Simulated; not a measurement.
**Na2MoO4 (Fd-3m): Ir_Mo, q = 0**

Wanted: the geometry of Ir_Mo at charge 0 in Na2MoO4 (Fd-3m), and the states that it brings. We take a cell of 56 host atoms with 1 Mo taken out and 1 Ir put in.

Method: plane-wave PAW DFT, PBEsol; relaxation and single points of a defect supercell.

## (1) Set-up

The cell holds 56 atoms: 16 Na, 7 Mo, 1 Ir and 32 O. Cell: a = 9.086 Å, b = 9.086 Å, c = 9.086 Å, α = 90.0°, β = 90.0°, γ = 90.0°. It derives from Na2MoO4 (space group Fd-3m). Nearest the centre at fractional (0.500, 0.500, 0.500): Ir20 at 0.00 Å, O30 at 1.77 Å, O39 at 1.77 Å, O36 at 1.77 Å, O49 at 1.77 Å, O26 at 3.74 Å, O27 at 3.74 Å, O25 at 3.74 Å.

Known beforehand: the electronic dielectric constant, 2.94, and the static one, 6.43, from a response run on this crystal (DFPT, PBEsol) at that run's own cell.

The cell's shortest repeat is 9.1 Å.

The total moment is held at 1 μB.

## (2) Relaxing the atoms, PBEsol

Random displacements of about 0.05 Å break the site symmetry at the start, so that the relaxation can reach a distorted minimum if there is one. Forces are taken at one point at (¼, ¼, ¼). The electron count is odd, so at least one spin is unpaired; this run locks the moment at 1 μB.

Input file q0_M1.relax/input.yaml:

```yaml
crystal:
  lattice:
    - [9.08573038, 0.0, 0.0]
    - [0.0, 9.08573038, 0.0]
    - [0.0, 0.0, 9.08573038]
  atoms:
    - { symbol: Na, position: [0.125, 0.125, 0.125] }
    - { symbol: Na, position: [0.125, 0.625, 0.625] }
    - { symbol: Na, position: [0.625, 0.125, 0.625] }
    - { symbol: Na, position: [0.625, 0.625, 0.125] }
    - { symbol: Na, position: [0.125, 0.375, 0.375] }
    - { symbol: Na, position: [0.125, 0.875, 0.875] }
    - { symbol: Na, position: [0.625, 0.375, 0.875] }
    - { symbol: Na, position: [0.625, 0.875, 0.375] }
    - { symbol: Na, position: [0.375, 0.375, 0.125] }
    - { symbol: Na, position: [0.375, 0.875, 0.625] }
    - { symbol: Na, position: [0.875, 0.375, 0.625] }
    - { symbol: Na, position: [0.875, 0.875, 0.125] }
    - { symbol: Na, position: [0.375, 0.125, 0.375] }
    - { symbol: Na, position: [0.375, 0.625, 0.875] }
    - { symbol: Na, position: [0.875, 0.125, 0.875] }
    - { symbol: Na, position: [0.875, 0.625, 0.375] }
    - { symbol: Mo, position: [0.0, 0.0, 0.5] }
    - { symbol: Mo, position: [0.0, 0.5, 0.0] }
    - { symbol: Mo, position: [0.5, 0.0, 0.0] }
    - { symbol: Mo, position: [0.5, 0.5, 0.5] }
    - { symbol: Mo, position: [0.25, 0.25, 0.75] }
    - { symbol: Mo, position: [0.25, 0.75, 0.25] }
    - { symbol: Mo, position: [0.75, 0.25, 0.25] }
    - { symbol: Mo, position: [0.75, 0.75, 0.75] }
    - { symbol: O, position: [0.36275759, 0.36275759, 0.86275759] }
    - { symbol: O, position: [0.36275759, 0.86275759, 0.36275759] }
    - { symbol: O, position: [0.86275759, 0.36275759, 0.36275759] }
    - { symbol: O, position: [0.86275759, 0.86275759, 0.86275759] }
    - { symbol: O, position: [0.38724241, 0.11275759, 0.11275759] }
    - { symbol: O, position: [0.38724241, 0.61275759, 0.61275759] }
    - { symbol: O, position: [0.88724241, 0.11275759, 0.61275759] }
    - { symbol: O, position: [0.88724241, 0.61275759, 0.11275759] }
    - { symbol: O, position: [0.11275759, 0.11275759, 0.38724241] }
    - { symbol: O, position: [0.11275759, 0.61275759, 0.88724241] }
    - { symbol: O, position: [0.61275759, 0.11275759, 0.88724241] }
    - { symbol: O, position: [0.61275759, 0.61275759, 0.38724241] }
    - { symbol: O, position: [0.11275759, 0.38724241, 0.11275759] }
    - { symbol: O, position: [0.11275759, 0.88724241, 0.61275759] }
    - { symbol: O, position: [0.61275759, 0.38724241, 0.61275759] }
    - { symbol: O, position: [0.61275759, 0.88724241, 0.11275759] }
    - { symbol: O, position: [0.13724241, 0.13724241, 0.86275759] }
    - { symbol: O, position: [0.13724241, 0.63724241, 0.36275759] }
    - { symbol: O, position: [0.63724241, 0.13724241, 0.36275759] }
    - { symbol: O, position: [0.63724241, 0.63724241, 0.86275759] }
    - { symbol: O, position: [0.13724241, 0.36275759, 0.63724241] }
    - { symbol: O, position: [0.13724241, 0.86275759, 0.13724241] }
    - { symbol: O, position: [0.63724241, 0.36275759, 0.13724241] }
    - { symbol: O, position: [0.63724241, 0.86275759, 0.63724241] }
    - { symbol: O, position: [0.38724241, 0.38724241, 0.38724241] }
    - { symbol: O, position: [0.38724241, 0.88724241, 0.88724241] }
    - { symbol: O, position: [0.88724241, 0.38724241, 0.88724241] }
    - { symbol: O, position: [0.88724241, 0.88724241, 0.38724241] }
    - { symbol: O, position: [0.36275759, 0.13724241, 0.63724241] }
    - { symbol: O, position: [0.36275759, 0.63724241, 0.13724241] }
    - { symbol: O, position: [0.86275759, 0.13724241, 0.13724241] }
    - { symbol: O, position: [0.86275759, 0.63724241, 0.63724241] }
  supercell: [1, 1, 1]
  defects: [{ substitution: { at: 19, symbol: Ir } }]
basis:
  ecutwfc: 420
  xc_grid: 2
hamiltonian:
  xc: pbesol
kpoints:
  mp_grid: { grid: [1, 1, 1], shift: [0.25, 0.25, 0.25] }
magnetization:
  spin_polarized: true
  initial_magnetization: 1
  spin_locking: { lock_magnetization: hard }
scf:
  occupations: { method: fixed }
  max_iter: 80
output:
  forces: true
  charged_corrections: { epsilon: 2.94, static_epsilon: 6.43 }
relax:
  f_tol: 0.02
  max_steps: 80
  random_displacement: { amplitude: 0.05, seed: 1594 }
checkpoint:
  write: "../q0_M1.relax.run"
  compress: false
  write_wavefunctions: true
  write_every: 100000
```

Run with:

```sh
> dft run input.yaml --threads 4 --pin off --max-ram 7536MiB --backend cpu --events-out ev --progress --plain --runs-dir out
```

Numbers of over 12 decimals in the logs are rounded to 6 here.

Output:

```text
[... repeated set-up lines and file paths are left out, and long positions are rounded to six places ...]
Engine: dft, aarch64-unknown-linux-gnu
Pseudopotentials: kind: paw
Pseudopotential: Na, paw, valence charge 9, recommended cutoff 420 eV (normal), Na.paw
Pseudopotential: Mo, paw, valence charge 14, recommended cutoff 420 eV (normal), Mo.paw
Pseudopotential: Ir, paw, valence charge 17, recommended cutoff 420 eV (normal), Ir.paw
Pseudopotential: O, paw, valence charge 6, recommended cutoff 420 eV (normal), O.paw
Functional definition: PBEsol
  exchange = pbesol_x
  correlation = pbesol_c
Crystal: 56 atoms, lattice volume = 750.032 Å³
Basis set: ecut = 420 eV, 14771 PW (Γ), exchange–correlation on 128×128×128 points (8 copies of the dense FFT grid, shifted against one another)
Bands: 282, of which v1, the nominal top of the filled ones, is band 226 counted from 1 (225 counted from 0)
Symmetry: 1 space group operations
k-points: 1
Non-local potential: Na, projectors of the file, l = 0: 3, l = 1: 2, l = 2: 1
Non-local potential: Mo, projectors of the file, l = 0: 3, l = 1: 2, l = 2: 2, l = 3: 1
Non-local potential: Ir, projectors of the file, l = 0: 3, l = 1: 2, l = 2: 2, l = 3: 1
Non-local potential: O, projectors of the file, l = 0: 2, l = 1: 2, l = 2: 1
PAW form: soft (Blöchl's): semilocal exchange-correlation on the pseudo side does not see the compensation charge
PAW frozen core: Na, regenerated for the run's functional, and the local potential with it (the file was generated under x = pbe(κ = 0.804, μ = 0.219515), c = pbe(β = 0.066725))
PAW frozen core: Mo, regenerated for the run's functional, and the local potential with it (the file was generated under x = pbe(κ = 0.804, μ = 0.219515), c = pbe(β = 0.066725))
PAW frozen core: Ir, regenerated for the run's functional, and the local potential with it (the file was generated under x = pbe(κ = 0.804, μ = 0.219515), c = pbe(β = 0.066725))
PAW frozen core: O, regenerated for the run's functional, and the local potential with it (the file was generated under x = pbe(κ = 0.804, μ = 0.219515), c = pbe(β = 0.066725))
PAW one-centre angular grid: Na, 110 points (default); XC on 64 Gauss nodes
PAW one-centre angular grid: Mo, 590 points (default); XC on 64 Gauss nodes
PAW one-centre angular grid: Ir, 590 points (default); XC on 64 Gauss nodes
PAW one-centre angular grid: O, 110 points (default); XC on 64 Gauss nodes
Initial density: superposition of atomic densities (chi_scale 0.1, normalization cell, long waves kept (reshape's long-wave potential 0.20 eV rms))
Starting moments: Σ|m| = 1 μB on 56 of 56 sites
Initial wavefunctions: pseudopotential atomic-orbital guess
Functional: x = pbesol(κ = 0.804, μ = 0.123457), c = pbesol(β = 0.046)
SCF iter   1: F=—  HF=-87718.316153 eV  |F-HF|=—  |Δ(HF+E_count)|=         —  Δρ=6.31e-2 (↑5.95e-2 ↓6.31e-2)  dr2=2.30e2  dr2_m=2.29e-1  M=1.000 μB ∫|m|=1.012 μB  β_m=0.30  ethr=3.10e-3  ⟨swp⟩=5.0  Hψ=1440  notcnv=0  defer=104
preconditioner: auto → Resta (q_TF=auto, 2.507 Å⁻¹)  ε∞=4.0  [insulator: Δε(μ)=0.010 eV  Ē_g=12.699 eV  n_scr=202 (ndim 8)  ℏωp=21.8 eV  f_vac=0.000  ε∞_Penn≈4.0]
spin=Collinear: Resta preconditioning applied to the charge; magnetization (m = ρ↑ − ρ↓) channel mixes plain (no charge-response kernel on spin).
SCF iter   2: F=—  HF=-87680.855152 eV  |F-HF|=—  |Δ(HF+E_count)|=    3.75e1  Δρ=3.24e-2 (↑3.16e-2 ↓3.24e-2)  dr2=3.92e1  dr2_m=1.74e-1  M=1.000 μB ∫|m|=1.058 μB  β_m=0.36  ethr=3.10e-3  ⟨swp⟩=3.0  Hψ=1023  notcnv=0  defer=106
SCF iter   3: F=—  HF=-87671.470488 eV  |F-HF|=—  |Δ(HF+E_count)|=    9.38e0  Δρ=2.00e-2 (↑1.68e-2 ↓2.00e-2)  dr2=9.78e0  dr2_m=2.87e-1  M=1.000 μB ∫|m|=1.059 μB  β_m=0.45  ethr=3.10e-3  ⟨swp⟩=2.5  Hψ=966  notcnv=0  defer=104
SCF iter   4: F=—  HF=-87668.856792 eV  |F-HF|=—  |Δ(HF+E_count)|=    2.61e0  Δρ=1.08e-2 (↑7.80e-3 ↓1.08e-2)  dr2=2.90e0  dr2_m=9.06e-2  M=1.000 μB ∫|m|=1.058 μB  β_m=0.49  ethr=2.17e-3  ⟨swp⟩=2.5  Hψ=894  notcnv=0  defer=106
SCF iter   5: F=—  HF=-87668.187034 eV  |F-HF|=—  |Δ(HF+E_count)|=   6.70e-1  Δρ=9.29e-3 (↑4.13e-3 ↓9.29e-3)  dr2=8.92e-1  dr2_m=1.09e-1  M=1.000 μB ∫|m|=1.066 μB  β_m=0.49  ethr=6.42e-4  ⟨swp⟩=3.0  Hψ=816  notcnv=0  defer=109
SCF iter   6: F=—  HF=-87668.063942 eV  |F-HF|=—  |Δ(HF+E_count)|=   1.23e-1  Δρ=3.15e-3 (↑2.29e-3 ↓3.15e-3)  dr2=1.87e-1  dr2_m=7.99e-3  M=1.000 μB ∫|m|=1.068 μB  β_m=0.51  ethr=1.98e-4  ⟨swp⟩=3.0  Hψ=958  notcnv=0  defer=109
SCF iter   7: F=—  HF=-87668.055737 eV  |F-HF|=—  |Δ(HF+E_count)|=   8.21e-3  Δρ=1.67e-3 (↑1.25e-3 ↓1.67e-3)  dr2=5.42e-2  dr2_m=1.77e-3  M=1.000 μB ∫|m|=1.074 μB  β_m=0.51  ethr=4.15e-5  ⟨swp⟩=3.0  Hψ=813  notcnv=0  defer=109
SCF iter   8: F=—  HF=-87668.056416 eV  |F-HF|=—  |Δ(HF+E_count)|=   6.79e-4  Δρ=7.86e-4 (↑5.66e-4 ↓7.86e-4)  dr2=7.34e-3  dr2_m=5.79e-4  M=1.000 μB ∫|m|=1.075 μB  β_m=0.67  ethr=1.20e-5  ⟨swp⟩=3.0  Hψ=726  notcnv=0  defer=109
SCF iter   9: F=—  HF=-87668.061942 eV  |F-HF|=—  |Δ(HF+E_count)|=   5.53e-3  Δρ=1.16e-3 (↑2.20e-4 ↓1.16e-3)  dr2=4.65e-3  dr2_m=2.21e-3  M=1.000 μB ∫|m|=1.079 μB  β_m=0.52  ethr=1.63e-6  ⟨swp⟩=2.0  Hψ=915  notcnv=0  defer=109
SCF iter  10: F=—  HF=-87668.061970 eV  |F-HF|=—  |Δ(HF+E_count)|=   2.80e-5  Δρ=4.61e-4 (↑8.87e-5 ↓4.61e-4)  dr2=6.56e-4  dr2_m=3.62e-4  M=1.000 μB ∫|m|=1.079 μB  β_m=0.76  ethr=1.03e-6  ⟨swp⟩=2.0  Hψ=747  notcnv=0  defer=109
SCF iter  11: F=—  HF=-87668.062147 eV  |F-HF|=—  |Δ(HF+E_count)|=   1.76e-4  Δρ=1.33e-4 (↑1.01e-4 ↓1.33e-4)  dr2=3.74e-4  dr2_m=9.90e-6  M=1.000 μB ∫|m|=1.078 μB  β_m=0.59  ethr=1.45e-7  ⟨swp⟩=2.0  Hψ=913  notcnv=0  defer=109
SCF iter  12: F=—  HF=-87668.062098 eV  |F-HF|=—  |Δ(HF+E_count)|=   4.83e-5  Δρ=1.44e-4 (↑2.82e-5 ↓1.44e-4)  dr2=7.41e-5  dr2_m=3.15e-5  M=1.000 μB ∫|m|=1.078 μB  β_m=0.70  ethr=8.29e-8  ⟨swp⟩=2.0  Hψ=719  notcnv=0  defer=109
SCF iter  13: F=—  HF=-87668.062103 eV  |F-HF|=—  |Δ(HF+E_count)|=   4.70e-6  Δρ=1.05e-4 (↑2.14e-5 ↓1.05e-4)  dr2=4.39e-5  dr2_m=1.83e-5  M=1.000 μB ∫|m|=1.078 μB  β_m=0.61  ethr=1.64e-8  ⟨swp⟩=2.0  Hψ=903  notcnv=0  defer=109
SCF iter  14: F=—  HF=-87668.062105 eV  |F-HF|=—  |Δ(HF+E_count)|=   1.54e-6  Δρ=3.92e-5 (↑1.57e-5 ↓3.92e-5)  dr2=1.19e-5  dr2_m=2.28e-6  M=1.000 μB ∫|m|=1.078 μB  β_m=0.51  ethr=9.74e-9  ⟨swp⟩=2.0  Hψ=796  notcnv=0  defer=109
SCF iter  15: F=—  HF=-87668.062104 eV  |F-HF|=—  |Δ(HF+E_count)|=   5.42e-7  Δρ=1.76e-5 (↑3.73e-6 ↓1.76e-5)  dr2=1.29e-6  dr2_m=5.31e-7  M=1.000 μB ∫|m|=1.078 μB  β_m=0.72  ethr=2.22e-9  ⟨swp⟩=3.0  Hψ=1377  notcnv=0
SCF iter  16: F=-87668.062104 eV  HF=-87668.062104 eV  |F-HF|=7.77e-7  |Δ(HF+E_count)|=   1.63e-7  Δρ=6.49e-6 (↑4.38e-6 ↓6.49e-6)  dr2=8.99e-7  dr2_m=2.51e-8  M=1.000 μB ∫|m|=1.078 μB  ethr=2.86e-10  ⟨swp⟩=3.0  Hψ=1120  notcnv=0
SCF 1 converged in 16 iterations: F = -87668.062104 eV  dr2 = 8.99e-7
  greatest PAW one-centre occupation: 1.000 electrons in one spin orbital (limit 2), on the Ir atom at site 19 (counted from 0), in its partial waves of l = 0
relax step   1: F+E_penalty+E_count = -87668.06210353 eV  Δ(F+E_penalty+E_count) = +0.000e0 eV  max|allowed force component| = 3.835e0 eV/Å  Δτ_max = 0.0000 Å  (16 SCF iters, dr2 threshold 1.00e-5 eV, accepted)
[... the SCF cycles and remarks between the steps are left out from here to the last step ...]
relax step   2: F+E_penalty+E_count = -87668.95686630 eV  Δ(F+E_penalty+E_count) = -8.948e-1 eV  max|allowed force component| = 8.010e-1 eV/Å  Δτ_max = 0.0652 Å  (8 SCF iters, dr2 threshold 1.00e-4 eV, accepted)
relax step   3: F+E_penalty+E_count = -87669.00345480 eV  Δ(F+E_penalty+E_count) = -4.659e-2 eV  max|allowed force component| = 5.827e-1 eV/Å  Δτ_max = 0.2000 Å  (9 SCF iters, dr2 threshold 4.01e-5 eV, accepted)
relax step   4: F+E_penalty+E_count = -87669.10713078 eV  Δ(F+E_penalty+E_count) = -1.037e-1 eV  max|allowed force component| = 1.060e-1 eV/Å  Δτ_max = 0.1172 Å  (8 SCF iters, dr2 threshold 2.12e-5 eV, accepted)
relax step   5: F+E_penalty+E_count = -87669.11443505 eV  Δ(F+E_penalty+E_count) = -7.304e-3 eV  max|allowed force component| = 1.029e-1 eV/Å  Δτ_max = 0.1110 Å  (9 SCF iters, dr2 threshold 7.03e-7 eV, accepted)
relax step   6: F+E_penalty+E_count = -87669.11893130 eV  Δ(F+E_penalty+E_count) = -4.496e-3 eV  max|allowed force component| = 2.677e-2 eV/Å  Δτ_max = 0.0254 Å  (7 SCF iters, dr2 threshold 6.62e-7 eV, accepted)
SCF iter   1: F=—  HF=-87669.117846 eV  |F-HF|=—  |Δ(HF+E_count)|=         —  Δρ=6.75e-4 (↑5.42e-4 ↓6.75e-4)  dr2=2.67e-3  dr2_m=3.98e-4  M=1.000 μB ∫|m|=1.083 μB  β_m=0.30  ethr=7.28e-6  ⟨swp⟩=5.0  Hψ=1040  notcnv=0  defer=109
SCF iter   2: F=—  HF=-87669.117672 eV  |F-HF|=—  |Δ(HF+E_count)|=   1.74e-4  Δρ=4.64e-4 (↑3.67e-4 ↓4.64e-4)  dr2=1.08e-3  dr2_m=2.08e-4  M=1.000 μB ∫|m|=1.083 μB  β_m=0.54  ethr=5.92e-7  ⟨swp⟩=2.0  Hψ=701  notcnv=0  defer=104
SCF iter   3: F=—  HF=-87669.117778 eV  |F-HF|=—  |Δ(HF+E_count)|=   1.06e-4  Δρ=1.92e-4 (↑1.88e-4 ↓1.92e-4)  dr2=9.42e-4  dr2_m=2.40e-5  M=1.000 μB ∫|m|=1.083 μB  β_m=0.46  ethr=2.40e-7  ⟨swp⟩=2.0  Hψ=726  notcnv=0  defer=104
SCF iter   4: F=—  HF=-87669.117676 eV  |F-HF|=—  |Δ(HF+E_count)|=   1.01e-4  Δρ=3.60e-5 (↑3.60e-5 ↓3.20e-5)  dr2=2.26e-5  dr2_m=1.34e-6  M=1.000 μB ∫|m|=1.083 μB  β_m=0.53  ethr=2.09e-7  ⟨swp⟩=2.0  Hψ=723  notcnv=0  defer=102
SCF iter   5: F=—  HF=-87669.119495 eV  |F-HF|=—  |Δ(HF+E_count)|=   1.82e-3  Δρ=1.94e-5 (↑1.94e-5 ↓1.57e-5)  dr2=8.19e-6  dr2_m=1.70e-7  M=1.000 μB ∫|m|=1.083 μB  β_m=0.55  ethr=5.02e-9  ⟨swp⟩=2.0  Hψ=722  notcnv=0  defer=101
SCF iter   6: F=—  HF=-87669.119496 eV  |F-HF|=—  |Δ(HF+E_count)|=   1.91e-7  Δρ=5.39e-6 (↑5.01e-6 ↓5.39e-6)  dr2=4.79e-7  dr2_m=2.33e-8  M=1.000 μB ∫|m|=1.083 μB  β_m=0.75  ethr=1.82e-9  ⟨swp⟩=2.0  Hψ=722  notcnv=0  defer=101
SCF iter   7: F=—  HF=-87669.119496 eV  |F-HF|=—  |Δ(HF+E_count)|=   3.17e-7  Δρ=2.45e-6 (↑2.45e-6 ↓2.31e-6)  dr2=1.60e-7  dr2_m=2.50e-9  M=1.000 μB ∫|m|=1.083 μB  β_m=0.72  ethr=2.22e-11  ⟨swp⟩=3.0  Hψ=1474  notcnv=0
SCF iter   8: F=-87669.119496 eV  HF=-87669.119496 eV  |F-HF|=5.38e-8  |Δ(HF+E_count)|=   1.07e-8  Δρ=1.61e-6 (↑1.61e-6 ↓1.56e-6)  dr2=7.26e-8  dr2_m=7.50e-10  M=1.000 μB ∫|m|=1.083 μB  ethr=2.22e-11  ⟨swp⟩=3.0  Hψ=1273  notcnv=0
SCF 7 converged in 8 iterations: F = -87669.119496 eV  dr2 = 7.26e-8
relax step   7: F+E_penalty+E_count = -87669.11949586 eV  Δ(F+E_penalty+E_count) = -5.646e-4 eV  max|allowed force component| = 7.937e-3 eV/Å  Δτ_max = 0.0206 Å  (8 SCF iters, accepted)
NSCF: frozen V_eff on 1 k-points
the band table was solved once a step of the walk had ended and its energy, with any forces and stress, was formed, with the checks that follow a solve (2266 applications of the Hamiltonian). They found nothing against the state; [...]
SCF converged after 8 iterations
Stability checked in part: among states of this total moment the steps that led to this state did not find it unstable. No probe was made; neither looks for a lower state of another moment (fixed_total_moment; see scf.lower_state_search)
Magnetization: 1.0000 μB (226.0000 up, 225.0000 down)
Absolute magnetization: 1.0841 μB (∫|ρ↑−ρ↓|, with the PAW one-centre terms)
Spin contamination: 0.0021 ħ² per cell (⟨S²⟩ above its minimum at these occupations)
Per-site moments (μB) at R_I (Å): [(7.565071799328256e-6, 0.982358), (0.000943914, 0.966168), (-2.7679750580392815e-5, 0.979733), [... 53 left out ...]
Free energy (F): -87669.119496 eV
Harris-Foulkes:  -87669.119496 eV  (|F-HF|=5.38e-8)
Internal energy: -87669.119496 eV  (E = F + TS)
E sigma→0 (E₀):  -87669.119496 eV
Fermi energy:    6.695011 (↑ 6.547589, ↓ 6.695011) eV
--- Per-component energies (eV) ---
  E_band       = -5686.583912
  E_kinetic    = 11196.553847
  E_local      = -42495.525260  (includes V_loc(G=0)·N_el)
  E_nonlocal   = 4478.095193
  E_hartree    = 14896.276465
  E_xc         = -4471.321032
  E_vxc        = -5659.662055  (∫ρ·V_xc dr)
  E_paw        = -40012.272731  (= ΣΔE_a)
  E_vpaw       = -2998.676683  (= ΣTr[D̂ρ^β])
  E_aug_tail   = 0.080258  (compensation charges beyond the density's cutoff)
  E_ewald      = -31264.740929
  E_core_change = 3.734693  (= ΣΔE_core)
  E_smearing   = -0.000000  (= −TS)
  E_closure    = 0.000000  (closes the sum)
  Σ components = -87669.119496   (vs F -87669.119496, Δ=0.00e0)
--- Forces (eV/Å), atoms counted from 1 ---
  atom   1  Na    -0.00076817    -0.00046915    -0.00050609
  atom   2  Na     0.00114806    -0.00034947    -0.00042069
  [... 17 atoms left out ...]
  atom  20  Ir     0.00011125     0.00246531     0.00028639
  [... 4 atoms left out ...]
  atom  25  O      0.00078916     0.00060669     0.00223119
  atom  26  O     -0.00513705    -0.00125843    -0.00490163
  atom  27  O      0.00014466    -0.00108942     0.00022404
  [... 2 atoms left out ...]
  atom  30  O     -0.00125960    -0.00444974     0.00077054
  [... 5 atoms left out ...]
  atom  36  O     -0.00391540    -0.00790374    -0.00070489
  [... 2 atoms left out ...]
  atom  39  O      0.00358548     0.00212565     0.00366035
  [... 8 atoms left out ...]
  atom  48  O      0.00381482    -0.00173532     0.00465361
  atom  49  O      0.00036626     0.00645171    -0.00288149
  [... 6 atoms left out ...]
  atom  56  O      0.00086239     0.00086412     0.00110339
  max |Σ_I F_I| component: 1.33e-4 eV/Å
--- Band table (eV) ---
  k-point 0 ↑: bands = ["-88.3823", "-55.9686", "-55.9605", "-55.9596", [... 274 left out ...] "14.3149", "14.5846", "14.7024", "14.7173"]
  k-point 0 ↓: bands = ["-88.1133", "-55.9686", "-55.9603", "-55.9594", [... 274 left out ...] "14.3206", "14.5964", "14.7102", "14.7340"]
--- Relaxed structure (7 steps of the walk, 7 accepted, 0 SCFs on fresh bases) ---
  F+E_penalty+E_count = -87669.11949586 eV   max|allowed force component| = 7.937e-3 eV/Å
  atoms:
    - { symbol: Na, position: [0.124486, 0.125710, 0.125224] }
    - { symbol: Na, position: [0.121999, 0.625101, 0.625813] }
    [... 17 atoms left out ...]
    - { symbol: Ir, position: [0.499492, 0.500596, 0.500045] }
    [... 4 atoms left out ...]
    - { symbol: O, position: [0.362158, 0.362446, 0.864052] }
    - { symbol: O, position: [0.363887, 0.861484, 0.364574] }
    - { symbol: O, position: [0.863365, 0.362517, 0.362851] }
    [... 2 atoms left out ...]
    - { symbol: O, position: [0.378726, 0.602098, 0.621510] }
    [... 5 atoms left out ...]
    - { symbol: O, position: [0.620936, 0.602281, 0.379434] }
    [... 2 atoms left out ...]
    - { symbol: O, position: [0.620564, 0.399082, 0.621277] }
    [... 8 atoms left out ...]
    - { symbol: O, position: [0.635500, 0.861670, 0.636193] }
    - { symbol: O, position: [0.378537, 0.398642, 0.379300] }
    [... 6 atoms left out ...]
    - { symbol: O, position: [0.863327, 0.638789, 0.637803] }
```

Wall time 2.5 min (4 threads of Arm Neoverse V1, shared host); peak memory 2.5 GiB.

Relaxation path:

```tsv
step	energy less that of the first step (eV)	largest force component (eV/Å)
1	0.0000	3.8355
2	-0.8948	0.8010
3	-0.9414	0.5827
4	-1.0450	0.1060
5	-1.0523	0.1029
6	-1.0568	0.0268
7	-1.0574	0.0079
```

The atoms that moved most (Å, from the sites as typed, ahead of the random displacement, the mean shift of all atoms taken out):

```tsv
atom	dx	dy	dz	length
O30	-0.074	-0.103	0.076	0.148
O36	0.077	-0.101	-0.074	0.147
O39	0.074	0.102	0.074	0.146
O49	-0.076	0.098	-0.076	0.145
O26	0.013	-0.017	0.013	0.026
Na16	0.025	-0.004	-0.003	0.025
Na9	-0.003	0.004	-0.025	0.025
Na5	-0.024	0.004	-0.003	0.025
```

The largest force component ends at 0.0079 eV/Å, within the tolerance of 0.02 eV/Å. The energy fell by 1.06 eV, counted from the randomly displaced start.

Neighbours of Ir20 at the end:

```tsv
atom	distance (Å)
O49	1.808
O36	1.809
O30	1.809
O39	1.809
O26	3.713
O43	3.715
O53	3.717
O48	3.717
O54	3.745
O42	3.746
O47	3.747
O45	3.749
O27	3.749
O25	3.751
O56	3.751
O44	3.752
```

(Part 1 of 2 ends here.)

[Logs are printed without paths, hosts, clocks, repeated set-up lines and the standing remarks that a program may print on its own settings, such as how far it seeks lower states.]

[Hosts, paths, dates, database ids (printed as entryN), source tags and the programs' standing remarks are cut or masked in the printed files.]

[A defect's name tells the site on which it was built; relaxed atoms can leave that site.]

[For some hosts the program warned that the k-mesh of the response run may be too coarse for force constants and the static dielectric constant; such warnings are not shown here.]
